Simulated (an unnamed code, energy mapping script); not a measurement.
# Ba2FeMoO6: energy mapping under PBE+U (4.5/2 eV), part 2 of 3

How strongly do the moments of Ba2FeMoO6 couple under PBE+U (4.5/2 eV)? The plan is to run several orders and fit a Heisenberg model.

PBE with U = 4.5 eV on Fe d and U = 2 eV on Mo d, ortho-atomic projectors; plane waves, U on orthogonalised atomic orbitals unless named otherwise, collinear spin, no spin–orbit coupling.

So far: Set-up; Probe run; Seed run in the crystal's own cell.

## 4. Run 1 (parallel; cell A, 20 atoms)

The parallel order is the zero of energy for this cell and mesh.

Contents of input.yaml:

```yaml
crystal:
  lattice:
    - [0.0, -4.0345, -4.0345]
    - [-4.0345, 0.0, -4.0345]
    - [4.0345, 4.0345, -8.069]
  atoms:
    - { symbol: Ba, position: [0.125, 0.125, 0.625] }
    - { symbol: Ba, position: [0.625, 0.625, 0.125] }
    - { symbol: Ba, position: [0.375, 0.375, 0.875] }
    - { symbol: Ba, position: [0.875, 0.875, 0.375] }
    - { symbol: Fe, position: [0.75, 0.75, 0.75], spin: 4.0 }
    - { symbol: Fe, position: [0.25, 0.25, 0.25], spin: 4.0 }
    - { symbol: Mo, position: [0.5, 0.5, 0.5] }
    - { symbol: Mo, position: [0.0, 0.0, 0.0] }
    - { symbol: O, position: [0.6216, 0.1352, 0.6216] }
    - { symbol: O, position: [0.1216, 0.6352, 0.1216] }
    - { symbol: O, position: [0.1352, 0.6216, 0.6216] }
    - { symbol: O, position: [0.6352, 0.1216, 0.1216] }
    - { symbol: O, position: [0.8784, 0.3648, 0.8784] }
    - { symbol: O, position: [0.3784, 0.8648, 0.3784] }
    - { symbol: O, position: [0.3648, 0.8784, 0.8784] }
    - { symbol: O, position: [0.8648, 0.3784, 0.3784] }
    - { symbol: O, position: [0.8784, 0.8784, 0.8784] }
    - { symbol: O, position: [0.3784, 0.3784, 0.3784] }
    - { symbol: O, position: [0.6216, 0.6216, 0.6216] }
    - { symbol: O, position: [0.1216, 0.1216, 0.1216] }
magnetization:
  spin_polarized: true
kpoints:
  mp_grid: { grid: [5, 5, 5] }
hamiltonian:
  xc: pbe
  hubbard:
    sites:
      - { species: Fe, l: d, u_eff: 4.5 }
      - { species: Mo, l: d, u_eff: 2.0 }
      - { site: 4, l: d, u_eff: 4.5, starting_ns: [{ spin: up, occupation_matrix: fe3_major }, { spin: down, occupation_matrix: fe3_minor }] }
      - { site: 5, l: d, u_eff: 4.5, starting_ns: [{ spin: up, occupation_matrix: fe3_major }, { spin: down, occupation_matrix: fe3_minor }] }
      - { site: 6, l: d, u_eff: 2.0, starting_ns: [{ spin: up, occupation_matrix: mo4_major }, { spin: down, occupation_matrix: mo4_minor }] }
      - { site: 7, l: d, u_eff: 2.0, starting_ns: [{ spin: up, occupation_matrix: mo4_major }, { spin: down, occupation_matrix: mo4_minor }] }
    projectors: ortho-atomic
    occupation_matrices:
      fe3_major:
        matrix:
          - [0.99, 0.0, 0.0, 0.0, 0.0]
          - [0.0, 0.994, 0.0, -0.001, 0.0]
          - [0.0, 0.0, 0.991, 0.0, -0.003]
          - [0.0, -0.001, 0.0, 0.99, 0.0]
          - [0.0, 0.0, -0.003, 0.0, 0.991]
      fe3_minor:
        matrix:
          - [0.141, -0.004, 0.0, -0.005, 0.0]
          - [-0.004, 0.049, 0.0, -0.007, 0.0]
          - [0.0, 0.0, 0.487, 0.0, 0.436]
          - [-0.005, -0.007, 0.0, 0.135, 0.0]
          - [0.0, 0.0, 0.436, 0.0, 0.487]
      mo4_major:
        matrix:
          - [0.429, 0.0, 0.0, 0.001, 0.0]
          - [0.0, 0.401, 0.0, 0.0, 0.0]
          - [0.0, 0.0, 0.403, 0.0, 0.0]
          - [0.001, 0.0, 0.0, 0.43, 0.0]
          - [0.0, 0.0, 0.0, 0.0, 0.403]
      mo4_minor:
        matrix:
          - [0.404, 0.0, 0.0, 0.0, 0.0]
          - [0.0, 0.39, 0.0, 0.0, 0.0]
          - [0.0, 0.0, 0.432, 0.0, 0.018]
          - [0.0, 0.0, 0.0, 0.405, 0.0]
          - [0.0, 0.0, 0.018, 0.0, 0.432]
scf:
  occupations: { method: fermi_dirac, width: 0.05 }
output:
  eigenvalues: true
  write_density: true
  write_potential: true
  elf: true
  volumetric_format: npy
```

Launch:

```console
dft run input.yaml --threads 4 --pin off --max-ram 14336MiB --backend cpu --events-out ev --progress --plain --runs-dir out
```

Numbers of over 12 decimals in the logs are rounded to 6 here.

Output:

```text
Warning: crystal.symmetry: narrowed to the stabiliser of the occupation matrices — unitary ops 24 → 4; lowered by the specified shells (site 4, l: d), (site 5, l: d), (site 6, l: d), (site 7, l: d); largest admitted image defect 4.4e-16, smallest excluded 8.7e-4 — at a rounding scale rather than a splitting's, so precision (not physics) most likely lowered the group: (i) a fixed point transcribed at too few decimals — re-emit the block at full precision (to 7 decimals or more, rounded to nearest) from a symmetrised source (a converged report's `n_mat` / `n_mat_spinor`) (of a frozen-density pass: [rest of the remark cut]
[...]
Crystal: 20 atoms, lattice volume = 262.681 Å³
Basis set: ecut = 420 eV, 5173 PW (Γ)
Bands: 110, of which v1, the nominal top of the filled ones, is band 86 counted from 1 (85 counted from 0)
Symmetry: 4 space group operations
k-points: 63 of 125
[...]
Starting moments: Σ|m| = 8 μB on 2 of 20 sites
[...]
SCF iter   1: F=—  HF=-49506.198098 eV  |F-HF|=—  |Δ(HF+E_count)|=         —  Δρ=7.53e-2 (↑5.71e-2 ↓7.53e-2)  dr2=8.28e1  dr2_m=1.00e0  M=8.000 μB ∫|m|=8.000 μB  β_m=0.30  ethr=3.10e-3  ⟨swp⟩=9.5  Hψ=66837  notcnv=0  defer=123
[...]
SCF iter  17: F=-49488.127027 eV  HF=-49488.127027 eV  |F-HF|=3.64e-10  |Δ(HF+E_count)|=   1.01e-7  Δρ=1.22e-6 (↑1.22e-6 ↓1.14e-6)  dr2=3.16e-9  dr2_m=2.42e-9  M=8.000 μB ∫|m|=8.170 μB  ethr=5.81e-11  ⟨swp⟩=2.4  Hψ=40934  notcnv=0
SCF 1 converged in 17 iterations: F = -49488.127027 eV  dr2 = 3.16e-9
[...]
SCF converged after 17 iterations
Magnetization: 8.0000 μB (90.0000 up, 82.0000 down)
Absolute magnetization: 8.1819 μB (∫|ρ↑−ρ↓|, with the PAW one-centre terms)
[...]
Per-site moments (μB) at R_I (Å): [(-0.00119141, 1.177007), (-0.00119141, 1.177007), (-0.00119141, 1.177007), (-0.00119141, 1.177007), (3.442017, 0.854749), (3.442017, 0.854749), (0.013014, 0.809482), (0.013014, 0.809482), (0.036045, 0.809482), (0.036045, 0.809482), (0.031748, 0.809482), (0.031748, 0.809482), (0.036045, 0.809482), (0.036045, 0.809482), (0.031748, 0.809482), (0.031748, 0.809482), (0.036045, 0.809482), (0.036045, 0.809482), (0.036045, 0.809482), (0.036045, 0.809482)]
Free energy (F): -49488.127027 eV
[...]
Internal energy: -49488.126741 eV  (E = F + TS)
E sigma→0 (E₀):  -49488.126884 eV
Entropy (-TS):   -0.000286 eV (-0.014 meV/atom)
Fermi energy:    12.235196 eV
[...]
--- Specified on-site occupations, and those of the state reported ---
  electrons in the specified blocks: 20.7680 specified, 20.7734 found
  site 4 (l=d) ↑: largest change of an orbital's occupation 0.0008; electrons 4.9560 specified, 4.9568 found; spectral distance 0.0007
[...]
site 5 (l=d) ↓: largest change of an orbital's occupation 0.0008; electrons 1.2990 specified, 1.3002 found; spectral distance 0.0010
[...]
--- Band table (eV; the first three rows and the last of 126) ---
  k-point 0 ↑: bands = [... 82 lower, 10.2046, 10.2137, 10.2326, 10.4476, 10.4888, 10.4983, 11.4598, 11.6227, ... 20 higher]
  k-point 1 ↑: bands = [... 82 lower, 10.1072, 10.3328, 10.3875, 10.4207, 10.4570, 10.4789, 11.3570, 11.5154, ... 20 higher]
  k-point 2 ↑: bands = [... 82 lower, 10.2225, 10.2432, 10.2638, 10.3671, 10.7201, 10.8369, 11.0829, 11.2276, ... 20 higher]
  k-point 62 ↓: bands = [... 82 lower, 12.9175, 13.0917, 13.1270, 13.2291, 13.4266, 13.5215, 15.4574, 15.4645, ... 20 higher]
Occupation matrices written to <dir>
```

Wall time 2.7 min (4 threads of Arm Neoverse V1, shared host); peak memory 3.1 GiB.

Spin moment in the sphere by atom:

```
atom  spin moment in the sphere (μB)
 Ba1                            0.00
 Ba2                            0.00
 Ba3                            0.00
 Ba4                            0.00
 Fe5                            3.44
 Fe6                            3.44
 Mo7                            0.01
 Mo8                            0.01
  O9                            0.04
 O10                            0.04
 O11                            0.03
 O12                            0.03
 O13                            0.04
 O14                            0.04
 O15                            0.03
 O16                            0.03
 O17                            0.04
 O18                            0.04
 O19                            0.04
 O20                            0.04
```

The run ends ferromagnetic.

Spin density in the ac plane at fractional y = 0.122, with atoms of Ba and O within 0.2 Å of it.

Ten even steps from '_' (-0.12 × 1e-1 e/Å³) to '@' (8.85 × 1e-1 e/Å³), each cell a mean:
```
________________________________
________________________________
________________________________
________________________________
________________________________
________________________________
________________________________
________________________________
________________________________
________________________________
________________________________
________________________________
________________________________
________________________________
________________________________
________....____________________
____..::++++..__________________
______--@@@@::__________________
______..==**--__________________
__________....__________________
________________________________
________________________________
________________________________
________________________________
```
Columns run along a (5.7 Å), rows up along c (9.9 Å). Atoms in or near the plane, at fractional coordinates: Ba at (0.12, 0.62), O at (0.62, 0.62), O at (0.64, 0.12), O at (0.12, 0.12).

ELF in the ac plane at fractional y = 0.122, with atoms of Ba and O within 0.2 Å of it. It is the smooth field of the valence electrons, not physical close to the nuclei.

Values, 24 rows by 16 columns, each cell a mean:
```
0.58 0.28 0.11 0.10 0.06 0.07 0.19 0.29 0.20 0.07 0.06 0.10 0.11 0.25 0.57 0.68
0.36 0.20 0.11 0.11 0.09 0.10 0.31 0.50 0.47 0.22 0.07 0.09 0.12 0.12 0.23 0.38
0.17 0.14 0.12 0.18 0.18 0.12 0.24 0.45 0.50 0.31 0.10 0.13 0.20 0.16 0.13 0.16
0.15 0.12 0.10 0.17 0.23 0.15 0.12 0.25 0.33 0.23 0.09 0.12 0.22 0.19 0.12 0.13
0.07 0.07 0.06 0.08 0.14 0.13 0.06 0.07 0.10 0.09 0.05 0.07 0.14 0.14 0.08 0.06
0.36 0.39 0.30 0.14 0.06 0.05 0.04 0.06 0.11 0.13 0.10 0.05 0.05 0.05 0.07 0.20
0.83 0.84 0.81 0.67 0.33 0.06 0.07 0.28 0.52 0.61 0.54 0.33 0.10 0.05 0.25 0.66
0.80 0.53 0.56 0.80 0.77 0.27 0.12 0.51 0.78 0.80 0.79 0.74 0.41 0.11 0.39 0.83
0.71 0.13 0.05 0.44 0.84 0.57 0.14 0.50 0.79 0.65 0.51 0.78 0.68 0.23 0.31 0.81
0.83 0.44 0.16 0.42 0.84 0.71 0.17 0.31 0.72 0.75 0.61 0.77 0.76 0.34 0.16 0.66
0.75 0.84 0.79 0.82 0.86 0.67 0.16 0.10 0.41 0.70 0.79 0.79 0.66 0.31 0.07 0.27
0.21 0.52 0.71 0.74 0.64 0.32 0.07 0.03 0.08 0.22 0.37 0.40 0.27 0.11 0.04 0.04
0.05 0.06 0.11 0.14 0.10 0.05 0.05 0.08 0.06 0.05 0.06 0.07 0.06 0.05 0.06 0.08
0.13 0.06 0.05 0.06 0.06 0.05 0.09 0.15 0.13 0.07 0.11 0.19 0.19 0.12 0.09 0.15
0.14 0.08 0.08 0.11 0.12 0.08 0.08 0.13 0.13 0.09 0.18 0.40 0.45 0.31 0.14 0.13
0.09 0.07 0.08 0.12 0.12 0.09 0.07 0.08 0.08 0.07 0.16 0.45 0.58 0.47 0.23 0.09
0.05 0.06 0.08 0.17 0.26 0.23 0.16 0.11 0.07 0.05 0.08 0.27 0.46 0.43 0.23 0.07
0.11 0.14 0.11 0.18 0.36 0.40 0.31 0.17 0.12 0.13 0.09 0.08 0.14 0.16 0.09 0.06
0.53 0.58 0.41 0.19 0.21 0.28 0.19 0.13 0.34 0.55 0.53 0.32 0.11 0.04 0.07 0.27
0.79 0.80 0.77 0.59 0.24 0.12 0.10 0.26 0.69 0.80 0.79 0.74 0.45 0.12 0.15 0.55
0.80 0.59 0.54 0.77 0.61 0.18 0.10 0.40 0.78 0.69 0.48 0.74 0.70 0.29 0.17 0.54
0.66 0.69 0.60 0.77 0.75 0.32 0.08 0.29 0.71 0.77 0.58 0.72 0.70 0.30 0.14 0.29
0.32 0.57 0.76 0.78 0.66 0.27 0.05 0.09 0.38 0.69 0.78 0.76 0.48 0.25 0.37 0.37
0.48 0.25 0.34 0.42 0.27 0.08 0.05 0.05 0.07 0.19 0.39 0.40 0.22 0.34 0.64 0.68
```
Columns run along a (5.7 Å), rows up along c (9.9 Å). Atoms in or near the plane, at fractional coordinates: Ba at (0.12, 0.62), O at (0.62, 0.62), O at (0.64, 0.12), O at (0.12, 0.12).

## 5. Compensated +− start in cell A (20 atoms)

This order reverses 6 of the 12 neighbours at 5.71 Å, counted for an average magnetic atom.

Edit input.yaml of step 4 so:

```diff
@@ -11,3 +11,3 @@
     - { symbol: Fe, position: [0.75, 0.75, 0.75], spin: 4.0 }
-    - { symbol: Fe, position: [0.25, 0.25, 0.25], spin: 4.0 }
+    - { symbol: Fe, position: [0.25, 0.25, 0.25], spin: -4.0 }
     - { symbol: Mo, position: [0.5, 0.5, 0.5] }
@@ -37,3 +37,3 @@
       - { site: 4, l: d, u_eff: 4.5, starting_ns: [{ spin: up, occupation_matrix: fe3_major }, { spin: down, occupation_matrix: fe3_minor }] }
-      - { site: 5, l: d, u_eff: 4.5, starting_ns: [{ spin: up, occupation_matrix: fe3_major }, { spin: down, occupation_matrix: fe3_minor }] }
+      - { site: 5, l: d, u_eff: 4.5, starting_ns: [{ spin: up, occupation_matrix: fe3_minor }, { spin: down, occupation_matrix: fe3_major }] }
       - { site: 6, l: d, u_eff: 2.0, starting_ns: [{ spin: up, occupation_matrix: mo4_major }, { spin: down, occupation_matrix: mo4_minor }] }
```

Output:

```text
[...]
Crystal: 20 atoms, lattice volume = 262.681 Å³
Basis set: ecut = 420 eV, 5173 PW (Γ)
Bands: 110, of which v1, the nominal top of the filled ones, is band 86 counted from 1 (85 counted from 0)
Symmetry: 2 space group operations
k-points: 63 of 125
[...]
Starting moments: Σ|m| = 8 μB on 2 of 20 sites
[...]
SCF iter   1: F=—  HF=-49506.253143 eV  |F-HF|=—  |Δ(HF+E_count)|=         —  Δρ=6.70e-2 (↑6.70e-2 ↓6.70e-2)  dr2=8.33e1  dr2_m=9.96e-1  M=0.000 μB ∫|m|=7.730 μB  β_m=0.30  ethr=3.10e-3  ⟨swp⟩=6.2  Hψ=55600  notcnv=0  defer=1062
[...]
SCF iter  23: F=-49488.157175 eV  HF=-49488.157175 eV  |F-HF|=5.51e-8  |Δ(HF+E_count)|=   9.49e-6  Δρ=4.57e-6 (↑4.57e-6 ↓4.17e-6)  dr2=4.98e-8  dr2_m=2.07e-8  M=0.000 μB ∫|m|=7.977 μB  ethr=4.14e-11  ⟨swp⟩=7.1  Hψ=59183  notcnv=0
SCF 1 converged in 23 iterations: F = -49488.157175 eV  dr2 = 4.98e-8
[...]
SCF converged after 23 iterations
Magnetization: 0.0000 μB (86.0000 up, 86.0000 down)
Absolute magnetization: 7.9838 μB (∫|ρ↑−ρ↓|, with the PAW one-centre terms)
[...]
Per-site moments (μB) at R_I (Å): [(-0.000532166, 1.177007), (0.000532546, 1.177007), (-0.000532166, 1.177007), (0.000532546, 1.177007), (3.434560, 0.854749), (-3.434573, 0.854749), (2.621204986931937e-5, 0.809482), (2.6212049868722415e-5, 0.809482), (0.025346, 0.809482), (-0.025361, 0.809482), (0.026756, 0.809482), (-0.026770, 0.809482), (0.025346, 0.809482), (-0.025361, 0.809482), (0.026756, 0.809482), (-0.026770, 0.809482), (0.025346, 0.809482), (-0.025360, 0.809482), (0.025346, 0.809482), (-0.025360, 0.809482)]
Free energy (F): -49488.157175 eV
[...]
Internal energy: -49488.157137 eV  (E = F + TS)
E sigma→0 (E₀):  -49488.157156 eV
Entropy (-TS):   -0.000038 eV (-0.002 meV/atom)
Fermi energy:    12.270170 eV
[...]
--- Specified on-site occupations, and those of the state reported ---
  electrons in the specified blocks: 20.7680 specified, 20.7825 found
[...]
--- Band table (eV; the first three rows and the last of 126) ---
  k-point 0 ↑: bands = [... 82 lower, 10.5224, 10.7394, 10.8953, 11.2456, 12.9092, 12.9184, 13.0866, 13.1874, ... 20 higher]
  k-point 1 ↑: bands = [... 82 lower, 10.4786, 10.8218, 10.9622, 11.2321, 12.9070, 12.9274, 13.1168, 13.2005, ... 20 higher]
  k-point 2 ↑: bands = [... 82 lower, 10.3937, 10.9232, 11.0530, 11.2075, 12.9047, 12.9395, 13.1639, 13.2165, ... 20 higher]
  k-point 62 ↓: bands = [... 82 lower, 10.3618, 10.7194, 11.0785, 11.8167, 12.9615, 13.1302, 13.1646, 13.2582, ... 20 higher]
Occupation matrices written to <dir>
```

It took 3.2 min on 4 threads; peak memory 3.1 GiB; 13 min of CPU time.

Spin moment in the sphere by atom:

```
atom  spin moment in the sphere (μB)
 Ba1                            0.00
 Ba2                            0.00
 Ba3                            0.00
 Ba4                            0.00
 Fe5                            3.43
 Fe6                           -3.43
 Mo7                            0.00
 Mo8                            0.00
  O9                            0.03
 O10                           -0.03
 O11                            0.03
 O12                           -0.03
 O13                            0.03
 O14                           -0.03
 O15                            0.03
 O16                           -0.03
 O17                            0.03
 O18                           -0.03
 O19                            0.03
 O20                           -0.03
```

The run ends antiferromagnetic, 15.14 meV a magnetic atom below the parallel order of its cell.

Spin density in the ac plane at fractional y = 0.122, with atoms of Ba and O within 0.2 Å of it.

Ten even steps from '_' (-8.83 × 1e-1 e/Å³) to '@' (0.57 × 1e-1 e/Å³), each cell a mean:
```
@@@@@@@@@@@@@@@@@@@@@@@@@@@@@@@@
@@@@@@@@@@@@@@@@@@@@@@@@@@@@@@@@
@@@@@@@@@@@@@@@@@@@@@@@@@@@@@@@@
@@@@@@@@@@@@@@@@@@@@@@@@@@@@@@@@
@@@@@@@@@@@@@@@@@@@@@@@@@@@@@@@@
@@@@@@@@@@@@@@@@@@@@@@@@@@@@@@@@
@@@@@@@@@@@@@@@@@@@@@@@@@@@@@@@@
@@@@@@@@@@@@@@@@@@@@@@@@@@@@@@@@
@@@@@@@@@@@@@@@@@@@@@@@@@@@@@@@@
@@@@@@@@@@@@@@@@@@@@@@@@@@@@@@@@
@@@@@@@@@@@@@@@@@@@@@@@@@@@@@@@@
@@@@@@@@@@@@@@@@@@@@@@@@@@@@@@@@
@@@@@@@@@@@@@@@@@@@@@@@@@@@@@@@@
@@@@@@@@@@@@@@@@@@@@@@@@@@@@@@@@
@@@@@@@@@@@@@@@@@@@@@@@@@@@@@@@@
@@@@@@%%%%%%%%@@@@@@@@@@@@@@@@@@
@@@@%%**--==%%@@@@@@@@@@@@@@@@@@
@@@@%%**____**@@@@@@@@@@@@@@@@@@
@@@@@@%%++--**%%@@@@@@@@@@@@@@@@
@@@@@@@@%%%%%%@@@@@@@@@@@@@@@@@@
@@@@%%@@@@@@@@@@@@%%%%@@@@@@@@@@
@@@@@@@@@@@@@@@@@@@@@@@@@@@@@@@@
@@@@@@@@@@@@@@@@@@@@@@@@@@@@@@@@
@@@@@@@@@@@@@@@@@@@@@@@@@@@@@@@@
```
Columns run along a (5.7 Å), rows up along c (9.9 Å). Atoms in or near the plane, at fractional coordinates: Ba at (0.12, 0.62), O at (0.62, 0.62), O at (0.64, 0.12), O at (0.12, 0.12).

ELF in the ac plane at fractional y = 0.122, with atoms of Ba and O within 0.2 Å of it. It is the smooth field of the valence electrons, not physical close to the nuclei.

Ten even steps from '0' (0.03) to '9' (0.86), each cell a mean:
```
6300001310000267
3100003552001124
1111112553012111
1101211232012111
0000110000001100
3431000001000001
9997300256630027
9569821589984049
8104961597587239
9414981388688317
8999971048997302
2588730002442000
0001000000000000
1000000110011001
1000000110145311
0000100000156520
0001221000025420
0101343111001100
5641221136630002
9986210279984116
9668610487587316
7768830388687313
3689720047985244
5234200001442377
```
Columns run along a (5.7 Å), rows up along c (9.9 Å). Atoms in or near the plane, at fractional coordinates: Ba at (0.12, 0.62), O at (0.62, 0.62), O at (0.64, 0.12), O at (0.12, 0.12).

(Part 2 of 3 ends here.)

[Logs and program files are shortened in this print: banners, set-up blocks, solver, clock and traceback lines can be left out without a mark of their own.]

[Logs are printed without paths, hosts, clocks, repeated set-up lines and the standing remarks that a program may print on its own settings, such as how far it seeks lower states.]

[Hosts, paths, dates, database ids (printed as entryN), source tags and the programs' standing remarks are cut or masked in the printed files.]

[Where a cell is said to come from a database of computed structures, the database is the Materials Project.]
